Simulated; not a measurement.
# AlBO3 (R-3c): the host for defect calculations

Aim: the runs on the perfect crystal AlBO3 (R-3c) that a defect calculation needs first.

Program: an electronic-structure code. Level of theory: plane-wave PAW DFT, PBEsol; relaxation of the host's cell and atoms, in the first sound run; inputs show where later runs differ. Results are calculated unless marked as measured.

## Step 1: The structure

The structure is trigonal, space group R-3c (No. 167). Conventional cell: a = 4.505 Å, b = 4.505 Å, c = 13.903 Å, α = 90.00°, β = 90.00°, γ = 120.00°. Nearest to Al lie 6 O at 1.94 Å. Nearest to B lie 3 O at 1.39 Å. O has 1 B at 1.39 Å and 2 Al at 1.94 Å nearest. Farther neighbours and most contacts between anions are not listed.

## Step 2: Host cell relaxation

Cell and atoms are relaxed together, until forces and stress fall under their thresholds.

cell/input.yaml reads:

```yaml
crystal:
  lattice:
    - [2.2527389, 1.3006194, 4.6343053]
    - [-2.2527389, 1.3006194, 4.6343053]
    - [0.0, -2.6012388, 4.6343053]
  atoms:
    - { symbol: Al, position: [1.0, 1.0, 0.0] }
    - { symbol: Al, position: [0.5, 0.5, 0.5] }
    - { symbol: B, position: [0.25, 0.25, 0.25] }
    - { symbol: B, position: [0.75, 0.75, 0.75] }
    - { symbol: O, position: [0.25, 0.942096, 0.557904] }
    - { symbol: O, position: [0.942096, 0.557904, 0.25] }
    - { symbol: O, position: [0.442096, 0.75, 0.057904] }
    - { symbol: O, position: [0.75, 0.057904, 0.442096] }
    - { symbol: O, position: [0.057904, 0.442096, 0.75] }
    - { symbol: O, position: [0.557904, 0.25, 0.942096] }
basis:
  ecutwfc: 420
  xc_grid: 2
hamiltonian:
  xc: pbesol
kpoints:
  mp_grid: { grid: [7, 7, 7] }
scf:
  occupations: { method: fixed }
  max_iter: 100
relax:
  f_tol: 0.005
  max_steps: 60
  cell: {}
output:
  forces: true
  stress: true
checkpoint:
  write: "../cell.run"
  compress: false
  write_wavefunctions: false
  write_every: 100000
```

On the command line:

```bash
$ dft run input.yaml --threads 32 --pin off --max-ram 84787MiB --backend cpu --events-out ev --progress --plain --runs-dir out
```

Numbers of over 12 decimals in the logs are rounded to 6 here.

Log:

```text
[... repeated set-up lines and file paths are left out, and long positions are rounded to six places ...]
Engine: dft, aarch64-unknown-linux-gnu
Pseudopotentials: kind: paw
Pseudopotential: Al, paw, valence charge 3, recommended cutoff 420 eV (normal), Al.paw
Pseudopotential: B, paw, valence charge 3, recommended cutoff 420 eV (normal), B.paw
Pseudopotential: O, paw, valence charge 6, recommended cutoff 420 eV (normal), O.paw
Functional definition: PBEsol
  exchange = pbesol_x
  correlation = pbesol_c
Crystal: 10 atoms, lattice volume = 81.470 Å³
Basis set: ecut = 420 eV, 1605 PW (Γ), exchange–correlation on 72×72×72 points (8 copies of the dense FFT grid, shifted against one another)
Bands: 34, of which v1, the nominal top of the filled ones, is band 24 counted from 1 (23 counted from 0)
Symmetry: 12 space group operations
Space group: R-3c (ITA 167), of the structure as read, at distance tolerance 4.3e-5 Å
k-points: 44 of 343
Non-local potential: Al, projectors of the file, l = 0: 2, l = 1: 2, l = 2: 1
Non-local potential: B, projectors of the file, l = 0: 2, l = 1: 2, l = 2: 1
Non-local potential: O, projectors of the file, l = 0: 2, l = 1: 2, l = 2: 1
PAW form: soft (Blöchl's): semilocal exchange-correlation on the pseudo side does not see the compensation charge
PAW frozen core: Al, regenerated for the run's functional, and the local potential with it (the file was generated under x = pbe(κ = 0.804, μ = 0.219515), c = pbe(β = 0.066725))
PAW frozen core: B, regenerated for the run's functional, and the local potential with it (the file was generated under x = pbe(κ = 0.804, μ = 0.219515), c = pbe(β = 0.066725))
PAW frozen core: O, regenerated for the run's functional, and the local potential with it (the file was generated under x = pbe(κ = 0.804, μ = 0.219515), c = pbe(β = 0.066725))
PAW one-centre angular grid: Al, 110 points (default); XC on 64 Gauss nodes
PAW one-centre angular grid: B, 110 points (default); XC on 64 Gauss nodes
PAW one-centre angular grid: O, 110 points (default); XC on 64 Gauss nodes
Initial density: superposition of atomic densities (neutral atoms: chi_scale 0, normalization atom), corrected by the library's trained network
Initial wavefunctions: pseudopotential atomic-orbital guess
Functional: x = pbesol(κ = 0.804, μ = 0.123457), c = pbesol(β = 0.046)
SCF iter   1: F=—  HF=-4731.999620 eV  |Δ(HF+E_count)|=         —  Δρ=1.45e-2  dr2=1.26e-1  Hψ=5721
preconditioner: auto → Resta (q_TF=auto, 2.498 Å⁻¹)  ε∞=3.7  [insulator: Δε(μ)=5.595 eV  Ē_g=17.441 eV  n_scr=20 (ndim 8)  ℏωp=28.5 eV  f_vac=0.000  ε∞_Penn≈3.7]
SCF iter   2: F=—  HF=-4731.962672 eV  |Δ(HF+E_count)|=   3.69e-2  Δρ=2.11e-3  dr2=2.78e-3  Hψ=2739
SCF iter   3: F=—  HF=-4731.962540 eV  |Δ(HF+E_count)|=   1.32e-4  Δρ=1.09e-3  dr2=7.06e-4  Hψ=1993
automatic band count: iteration 3 solves 33 bands in place of 34: the levels show a gap, and the empty bands left out lie too high to hold charge; the band table lists the bands solved (type scf.n_extra_bands for more)
SCF iter   4: F=—  HF=-4731.962564 eV  |Δ(HF+E_count)|=   2.40e-5  Δρ=1.55e-4  dr2=8.21e-6  Hψ=2198
SCF iter   5: F=—  HF=-4731.962585 eV  |Δ(HF+E_count)|=   2.10e-5  Δρ=2.23e-5  dr2=2.66e-7  Hψ=2188
SCF iter   6: F=-4731.962585 eV  HF=-4731.962585 eV  |Δ(HF+E_count)|=   7.68e-8  Δρ=3.54e-6  dr2=8.33e-9  Hψ=4593
SCF 1 converged in 6 iterations: F = -4731.962585 eV  dr2 = 8.33e-9
  greatest PAW one-centre occupation: 0.859 electrons in one spin orbital (limit 2), on the O atom at site 9 (counted from 0), in its partial waves of l = 0
relax step   1: F+E_penalty+E_count = -4731.96258501 eV  Δ(F+E_penalty+E_count) = +0.000e0 eV  max|allowed force component| = 4.750e-2 eV/Å  Δτ_max = 0.0000 Å  P = -5.237 GPa  Ω = 81.470 Å³  (6 SCF iters, dr2 threshold 1.00e-7 eV, accepted)
[... the SCF cycles and remarks between the steps are left out from here to the last step ...]
relax step   2: F+E_penalty+E_count = -4731.99393372 eV  Δ(F+E_penalty+E_count) = -3.135e-2 eV  max|allowed force component| = 2.784e-2 eV/Å  Δτ_max = 0.0003 Å  P = -2.404 GPa  Ω = 80.369 Å³  energy of the carried Pulay correction = +6.815e-3 eV  (5 SCF iters, dr2 threshold 1.00e-6 eV, accepted)
relax step   3: F+E_penalty+E_count = -4732.00652757 eV  Δ(F+E_penalty+E_count) = -1.259e-2 eV  max|allowed force component| = 2.271e-2 eV/Å  Δτ_max = 0.0039 Å  P = +0.247 GPa  Ω = 79.473 Å³  energy of the carried Pulay correction = +1.243e-2 eV  (5 SCF iters, dr2 threshold 1.00e-6 eV, accepted)
relax step   4: F+E_penalty+E_count = -4732.00641364 eV  Δ(F+E_penalty+E_count) = +1.139e-4 eV  max|allowed force component| = 3.714e-3 eV/Å  Δτ_max = 0.0001 Å  P = +0.015 GPa  Ω = 79.511 Å³  energy of the carried Pulay correction = +1.219e-2 eV  (4 SCF iters, dr2 threshold 4.52e-7 eV, accepted)
relax step   5: F+E_penalty+E_count = -4731.99584212 eV  Δ(F+E_penalty+E_count) = +1.057e-2 eV  max|allowed force component| = 3.140e-3 eV/Å  Δτ_max = 0.0000 Å  P = -0.228 GPa  Ω = 79.511 Å³  stress off target by 2.43e-1 GPa  SCF on the basis re-selected at this cell (its energy is not comparable with the rows above)  (5 SCF iters)
relax step   6: F+E_penalty+E_count = -4731.99644653 eV  Δ(F+E_penalty+E_count) = -6.044e-4 eV  max|allowed force component| = 1.091e-3 eV/Å  Δτ_max = 0.0003 Å  P = +0.007 GPa  Ω = 79.425 Å³  energy of the carried Pulay correction = +5.421e-4 eV  (4 SCF iters, dr2 threshold 1.48e-7 eV, accepted)
iter 1 solved again at ethr=3.42e-8 eV; its pass at ethr=3.10e-3 eV (dr2=1.64e-5 eV) is discarded
SCF iter   1: F=—  HF=-4731.995907 eV  |Δ(HF+E_count)|=         —  Δρ=1.21e-5  dr2=2.58e-8  Hψ=9717
SCF iter   2: F=—  HF=-4731.995921 eV  |Δ(HF+E_count)|=   1.36e-5  Δρ=5.98e-6  dr2=8.75e-9  Hψ=2311
SCF iter   3: F=—  HF=-4731.995921 eV  |Δ(HF+E_count)|=   7.64e-9  Δρ=1.84e-6  dr2=1.38e-9  Hψ=2385
SCF iter   4: F=-4731.995921 eV  HF=-4731.995921 eV  |Δ(HF+E_count)|=  1.97e-10  Δρ=3.46e-7  dr2=8.73e-11  Hψ=5755
SCF 7 converged in 4 iterations: F = -4731.995921 eV  dr2 = 8.73e-11
relax step   7: F+E_penalty+E_count = -4731.99592066 eV  Δ(F+E_penalty+E_count) = +5.259e-4 eV  max|allowed force component| = 1.053e-3 eV/Å  Δτ_max = 0.0000 Å  P = +0.001 GPa  Ω = 79.425 Å³  stress off target by 2.65e-3 GPa  SCF on the basis re-selected at this cell (its energy is not comparable with the rows above)  (4 SCF iters)
basis re-selected at this cell: Δ(F+E_penalty+E_count) = +5.259e-4 eV, ΔP = -0.006 GPa vs the last step (what re-selecting the basis moved, of the pressure what is left beyond the Pulay correction that the steps carried, after the strain that the cell walked [...]
SCF converged after 4 iterations
Free energy (F): -4731.995921 eV
Harris-Foulkes:  -4731.995921 eV  (|F-HF|=3.64e-12)
Internal energy: -4731.995921 eV  (E = F + TS)
E sigma→0 (E₀):  -4731.995921 eV
Fermi energy:    7.190773 eV
--- Per-component energies (eV) ---
  E_band       = -4.325589
  E_kinetic    = 1217.396511
  E_local      = -2068.074320  (includes V_loc(G=0)·N_el)
  E_nonlocal   = 332.588623
  E_hartree    = 723.688314
  E_xc         = -583.801170
  E_vxc        = -700.966498  (∫ρ·V_xc dr)
  E_paw        = -1979.377884  (= ΣΔE_a)
  E_vpaw       = -232.661848  (= ΣTr[D̂ρ^β])
  E_aug_tail   = 0.015296  (compensation charges beyond the density's cutoff)
  E_ewald      = -2374.710717
  E_core_change = 0.279427  (= ΣΔE_core)
  E_smearing   = -0.000000  (= −TS)
  E_closure    = 0.000000  (closes the sum)
  Σ components = -4731.995921   (vs F -4731.995921, Δ=0.00e0)
--- Forces (eV/Å), atoms counted from 1 ---
  atom   1  Al    -0.00000000     0.00000000     0.00000000
  atom   2  Al     0.00000000    -0.00000000     0.00000000
  atom   3  B      0.00000000     0.00000000     0.00000000
  atom   4  B     -0.00000000    -0.00000000    -0.00000000
  atom   5  O      0.00052668    -0.00091223     0.00000000
  atom   6  O     -0.00105335     0.00000000     0.00000000
  [... 4 more lines of this table ...]
  max |Σ_I F_I| component: 6.94e-18 eV/Å
--- Stress (GPa, compression-positive) ---
       -0.000004      -0.000000      -0.000000
       -0.000000      -0.000004      -0.000000
       -0.000000      -0.000000       0.002651
  P = ⅓ Tr σ = 0.0009 GPa (0.009 kbar)
--- Relaxed structure (5 steps of the walk, 5 accepted, 2 SCFs on fresh bases) ---
  F+E_penalty+E_count = -4731.99592066 eV   max|allowed force component| = 1.053e-3 eV/Å   (the final SCF, on the basis selected at the relaxed cell)
  cell:  # Å, volume = 79.4253 Å³
    - [2.237652, 1.291909, 4.579133]
    - [-2.237652, 1.291909, 4.579133]
    - [0, -2.583818, 4.579133]
  atoms:
    - { symbol: Al, position: [1.000000, 1.000000, 1.1102230246251565e-16] }
    - { symbol: Al, position: [0.500000, 0.500000, 0.500000] }
    - { symbol: B, position: [0.250000, 0.250000, 0.250000] }
    - { symbol: B, position: [0.750000, 0.750000, 0.750000] }
    - { symbol: O, position: [0.250000, 0.941263, 0.558737] }
    - { symbol: O, position: [0.941263, 0.558737, 0.25] }
  [... 4 more lines of this table ...]
```

The job ended after 3.8 s (32 threads of Arm Neoverse V2, shared host; peak memory 0.35 GiB; 51 s of CPU time).

Step by step:

| step | energy less that of the first step (eV) | largest force component (eV/Å) | pressure (GPa) | volume (Å³) |
| --- | --- | --- | --- | --- |
| 1 | 0.0000 | 0.0475 | -5.24 | 81.47 |
| 2 | -0.0313 | 0.0278 | -2.40 | 80.37 |
| 3 | -0.0439 | 0.0227 | 0.25 | 79.47 |
| 4 | -0.0438 | 0.0037 | 0.02 | 79.51 |
| 5 | -0.0333 | 0.0031 | -0.23 | 79.51 |
| 6 | -0.0339 | 0.0011 | 0.01 | 79.43 |
| 7* | -0.0333 | 0.0011 | 0.00 | 79.43 |

Relaxation steps marked * repeat the geometry before them on a plane-wave basis chosen anew for their cell, so energy and pressure can jump there. The log counts 2 steps on a newly chosen plane-wave basis, not all of them marked here; energy and pressure can jump at such steps.

Forces are held to the 12 operations that the run works with; a distortion that breaks them can't arise in this run.

| conventional cell, symmetrised | before | after | change |
| --- | --- | --- | --- |
| a (Å) | 4.505 | 4.475 | -0.7 % |
| b (Å) | 4.505 | 4.475 | -0.7 % |
| c (Å) | 13.903 | 13.737 | -1.2 % |
| volume (Å³/atom) | 8.15 | 7.94 | -2.5 % |

This step gave:

```yaml
pressure: 8.81e-4 GPa
```

The relaxation ends with a largest force component of 0.0011 eV/Å and a pressure of 0.00 GPa.

## Step 3: Dielectric tensors of the host

The response to a uniform electric field gives the electronic dielectric tensor.

This step: plane-wave PAW DFPT, PBEsol; dielectric tensors, Born charges and zone-centre modes of the host.

eps/input.yaml reads:

```yaml
crystal:
  lattice:
    - [2.2376521246, 1.2919090565, 4.5791325286]
    - [-2.2376521246, 1.2919090565, 4.5791325286]
    - [0.0, -2.5838181129, 4.5791325286]
  atoms:
    - { symbol: Al, position: [1.0, 1.0, 0.0] }
    - { symbol: Al, position: [0.5, 0.5, 0.5] }
    - { symbol: B, position: [0.25, 0.25, 0.25] }
    - { symbol: B, position: [0.75, 0.75, 0.75] }
    - { symbol: O, position: [0.25, 0.9412632629, 0.5587367371] }
    - { symbol: O, position: [0.9412632629, 0.5587367371, 0.25] }
    - { symbol: O, position: [0.4412632629, 0.75, 0.0587367371] }
    - { symbol: O, position: [0.75, 0.0587367371, 0.4412632629] }
    - { symbol: O, position: [0.0587367371, 0.4412632629, 0.75] }
    - { symbol: O, position: [0.5587367371, 0.25, 0.9412632629] }
basis:
  ecutwfc: 420
hamiltonian:
  xc: pbesol
kpoints:
  mp_grid: { grid: [7, 7, 7] }
scf:
  occupations: { method: fixed }
  max_iter: 100
phonons:
  method: dfpt
  dielectric: true
  rigid_motions: translations
```

Log:

```text
[...]
Crystal: 10 atoms, lattice volume = 79.425 Å³
Basis set: ecut = 420 eV, 1563 PW (Γ), exchange–correlation on 72×72×72 points (8 copies of the dense FFT grid, shifted against one another)
Bands: 34, of which v1, the nominal top of the filled ones, is band 24 counted from 1 (23 counted from 0)
Symmetry: 12 space group operations
k-points: 172 of 343 (irreducible under 1 space group operation, time reversal used)
[...]
SCF iter   1: F=—  HF=-4732.033270 eV  |Δ(HF+E_count)|=         —  Δρ=1.47e-2  dr2=1.25e-1  Hψ=22379
[...]
SCF iter   8: F=-4731.995921 eV  HF=-4731.995921 eV  |Δ(HF+E_count)|=  5.46e-12  Δρ=1.19e-7  dr2=6.89e-12  Hψ=38811
SCF 1 converged in 8 iterations: F = -4731.995921 eV  dr2 = 6.89e-12
[...]
NSCF: frozen V_eff on 13 k-points
DFPT response loops at Γ: preconditioner auto → none (the input reference at scf.mixing.eps_inf says where Resta's filter doesn't serve); β = 0.50; Broyden in place of MSR1
SCF converged after 8 iterations
Free energy (F): -4731.995921 eV
[...]
Internal energy: -4731.995921 eV  (E = F + TS)
E sigma→0 (E₀):  -4731.995921 eV
Fermi energy:    7.190774 eV
[...]
--- Band table (eV; the first three rows and the last of 172) ---
[...]
--- Phonons (Γ-DFPT): 6 representative perturbations + reference, on 172 of 343 k-points (Σ response iterations 21) ---
  k mesh reduced under 1 symmetry operation, with k and −k counted as one. Each operation leaves every solved perturbation unchanged. A smaller set is not considered because the run solves the response to a homogeneous field
  ASR residual: 7.530e-5 → 0.000e0 eV/Å²; symmetrization residual: 9.807e-5 eV/Å²
  ASR residual per site (eV/Å²): 1.02e-5 1.02e-5 1.65e-5 1.65e-5 7.29e-5 7.53e-5 7.29e-5 7.29e-5 7.53e-5 7.29e-5
  Γ frequencies (cm⁻¹): 0.00 0.00 0.00 312.03 312.03 320.10 320.10 352.33 395.35 395.35 429.16 434.32 434.32 466.92 466.92 487.37 493.14 520.20 661.91 665.91 665.91 699.59 699.59 722.00 914.42 939.34 1243.70 1243.70 1249.98 1249.98
  ε∞ (high-frequency dielectric tensor):
        3.353654     0.000000    -0.000000
        0.000000     3.353654    -0.000000
        0.000000    -0.000000     3.064268
  ε⁰ (static dielectric tensor: ions relaxed, cell fixed):
        8.634704     0.000000     0.000000
        0.000000     8.634704    -0.000000
        0.000000    -0.000000     8.508549
  ε⁰ − ε∞ (ionic part):
        5.281050     0.000000     0.000000
        0.000000     5.281050     0.000000
        0.000000     0.000000     5.444281
  softest optical mode at Γ: 312.03 cm⁻¹; the repairs (sum rule, projections) moved no ω² at Γ by more than (8.68 cm⁻¹)²
  Born effective charges Z* (e; rows j = field, columns β = displacement):
    site 0:
         3.22045   -0.23663    0.00000
         0.23663    3.22045   -0.00000
        -0.00000   -0.00000    3.09733
    site 1:
         3.22045    0.23663   -0.00000
        -0.23663    3.22045   -0.00000
         0.00000   -0.00000    3.09733
    site 2:
         2.74602    0.00000    0.00000
        -0.00000    2.74602   -0.00000
         0.00000   -0.00000    1.30517
    site 3:
         2.74602   -0.00000    0.00000
        -0.00000    2.74602   -0.00000
        -0.00000   -0.00000    1.30517
    site 4:
        -1.79899    0.32880    0.25436
         0.32880   -2.17866    0.14685
         0.20362    0.11756   -1.46750
    site 5:
        -2.36849    0.00000    0.00000
        -0.00000   -1.60916   -0.29371
         0.00000   -0.23513   -1.46750
    site 6:
        -1.79899   -0.32880   -0.25436
        -0.32880   -2.17866    0.14685
        -0.20362    0.11756   -1.46750
    site 7:
        -1.79899    0.32880    0.25436
         0.32880   -2.17866    0.14685
         0.20362    0.11756   -1.46750
    site 8:
        -2.36849    0.00000    0.00000
        -0.00000   -1.60916   -0.29371
         0.00000   -0.23513   -1.46750
    site 9:
        -1.79899   -0.32880   -0.25436
        -0.32880   -2.17866    0.14685
        -0.20362    0.11756   -1.46750
  Z* charge neutrality: 8.630e-5 e pre-enforcement
  k-mesh period / interband length: 31.3 Å / 1.12 Å = 27.96 at k = (0.0000, 0.0000, 0.0000), direct gap 6.048 eV — 14 or more, which is no proof of convergence
  optical modes at Γ without the LO–TO term, one row a degenerate level:
      ω (cm⁻¹)  modes    IR ((D/Å)²/amu)
        312.03      2             0.0000
[...]
optical modes at Γ + LO–TO along q̂ = [1.0000, 0.0000, 0.0000]:
      ω (cm⁻¹)  modes    IR ((D/Å)²/amu)
[...]
optical modes at Γ + LO–TO along q̂ = [0.0000, 1.0000, 0.0000]:
      ω (cm⁻¹)  modes    IR ((D/Å)²/amu)
[...]
optical modes at Γ + LO–TO along q̂ = [0.0000, 0.0000, 1.0000]:
      ω (cm⁻¹)  modes    IR ((D/Å)²/amu)
[...]
466.92      2            56.2171
        493.14      1             0.0000
        504.34      1             1.6186
        520.20      1             0.0000
        665.91      2             0.0000
        699.59      2             7.4858
        722.00      1             0.0000
        852.18      1            38.5289
        914.42      1             0.0000
        939.34      1             0.0000
       1243.70      2           102.4627
       1249.98      2             0.0000
```

The job ended after 28 s (32 threads; peak memory 1.9 GiB; 8.8 min of CPU time).

Reading the cycles: dr2 is the Hartree energy of the density residual (eV), the measure of convergence; HF is the Harris–Foulkes estimate of the energy, which meets the free energy F at convergence.

Electronic dielectric tensor:

```
3.35 0.00 0.00
0.00 3.35 0.00
0.00 0.00 3.06
```

Static dielectric tensor:

```
8.63 0.00 0.00
0.00 8.63 0.00
0.00 0.00 8.51
```

The principal values of the electronic dielectric tensor are 3.06, 3.35 and 3.35. The principal values of the static dielectric tensor are 8.51, 8.63 and 8.63.

(Part 1 of 2 ends here.)

[Logs are printed without paths, hosts, clocks, repeated set-up lines and the standing remarks that a program may print on its own settings, such as how far it seeks lower states.]

[Hosts, paths, dates, database ids (printed as entryN), source tags and the programs' standing remarks are cut or masked in the printed files.]

[Runs of the host that timed out are not shown.]

[For some hosts the program warned that the k-mesh of the response run may be too coarse for force constants and the static dielectric constant; such warnings are not always shown.]
